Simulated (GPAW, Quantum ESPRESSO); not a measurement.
Two runs for the O K edge of atom 3 in Bi2O3 (P-3m1). Run A: Quantum ESPRESSO XSpectra, LDA, full core hole (charged cell), 15-atom cell with 6.7 Å between holes, 4×4×4 k points, dipole transitions, Lorentzian half width 0.4 eV, without spin-orbit coupling. Run B differs in one choice.

Energy from the lowest empty level; intensity scaled to a mean of 1 over the first 20 eV:

```
E (eV)     A     B
  -2.0  0.06  0.05
  -1.5  0.08  0.06
  -1.0  0.11  0.08
  -0.5  0.16  0.12
   0.0  0.25  0.19
   0.5  0.50  0.46
   1.0  0.94  0.94
   1.5  1.37  1.40
   2.0  1.74  1.73
   2.5  2.36  2.46
   3.0  2.87  3.15
   3.5  2.48  2.59
   4.0  1.98  2.00
   4.5  1.46  1.46
   5.0  0.93  0.93
   5.5  0.46  0.54
   6.0  0.27  0.37
   6.5  0.23  0.32
   7.0  0.28  0.35
   7.5  0.34  0.38
   8.0  0.33  0.37
   8.5  0.23  0.35
   9.0  0.24  0.38
   9.5  0.32  0.45
  10.0  0.44  0.55
  10.5  0.66  0.66
  11.0  0.74  0.76
  11.5  0.88  0.86
  12.0  1.03  0.96
  12.5  1.17  1.05
  13.0  1.37  1.12
  13.5  1.42  1.16
  14.0  1.36  1.17
  14.5  1.41  1.16
  15.0  1.46  1.12
  15.5  1.21  1.07
  16.0  1.00  1.01
  16.5  0.90  0.96
  17.0  0.82  0.92
  17.5  0.84  0.90
  18.0  0.92  0.89
  18.5  0.83  0.88
  19.0  0.79  0.88
  19.5  0.89  0.88
  20.0  0.93  0.89
  20.5  0.97  0.89
  21.0  1.12  0.89
  21.5  1.04  0.88
  22.0  0.85  0.87
  22.5  0.76  0.87
  23.0  0.73  0.87
  23.5  0.85  0.87
  24.0  1.04  0.88
  24.5  1.28  0.87
  25.0  1.51  0.86
  25.5  1.24  0.83
  26.0  0.89  0.80
  26.5  0.56  0.75
  27.0  0.43  0.72
  27.5  0.43  0.69
  28.0  0.49  0.67
  28.5  0.60  0.66
  29.0  0.63  0.65
  29.5  0.61  0.65
  30.0  0.59  0.65
  30.5  0.62  0.65
  31.0  0.71  0.65
  31.5  0.78  0.65
  32.0  0.72  0.65
```

Q: What was changed?
a) the broadening
b) the radius of the reconstruction
c) the volume of the cell
d) the k mesh of the spectrum

(a): run B changes the broadening from Lorentzian half width 0.4 eV to Lorentzian half width 0.3 eV up to 4 eV, rising linearly to 2.5 eV at 25 eV. The scaled spectrum changes by 11 % r.m.s. The highest intensity below 16 eV goes from 3.0 eV (2.88) to 3.0 eV (3.17). Other settings could leave a like mark; this is the one that was changed.

Measured cost of this study's runs, whether or not they are used above (LDA, Bi2O3, cutoff 50 Ry), on shared hosts:

| program | run | atoms | k-mesh | core hole | hardware | wall time |
| --- | --- | --- | --- | --- | --- | --- |
| Quantum ESPRESSO's pw.x | SCF | 5 | 8×8×5 | – | 4 MPI ranks of Arm Neoverse V2 | 25 s |
| Quantum ESPRESSO's pw.x | SCF | 15 | 4×4×4 | FCH | 4 MPI ranks of Arm Neoverse V2 | 2 min |
| Quantum ESPRESSO's xspectra.x | absorption spectrum | 15 | 4×4×4 | FCH | 4 MPI ranks of Arm Neoverse V2 | 2.5 min |
| Quantum ESPRESSO's xspectra.x | a stored spectrum broadened anew | 15 | 4×4×4 | FCH | 1 thread of Arm Neoverse V2 | 2.2 s |

Each time is that of one step. Some steps read the files of earlier runs, which need not all be listed here.

[Banner, clock and machine lines of the logs are left out without a mark of their own.]

[Logs are printed without paths, hosts, clocks, repeated set-up lines and the standing remarks that a program may print on its own settings, such as how far it seeks lower states.]

[Hosts, paths, dates, database ids (printed as entryN), source tags and the programs' standing remarks are cut or masked in the printed files.]

[Lists of maxima count a maximum above −3 eV only where it reaches 4 % of the highest in the window and stands out from its surroundings by 2 % of it (1.5 % where it reaches 55 %); shoulders and weaker maxima are passed over, and of the rest the first, up to two pre-edge ones and the few strongest are named.]

[This study's Quantum ESPRESSO runs used version 7.5.]
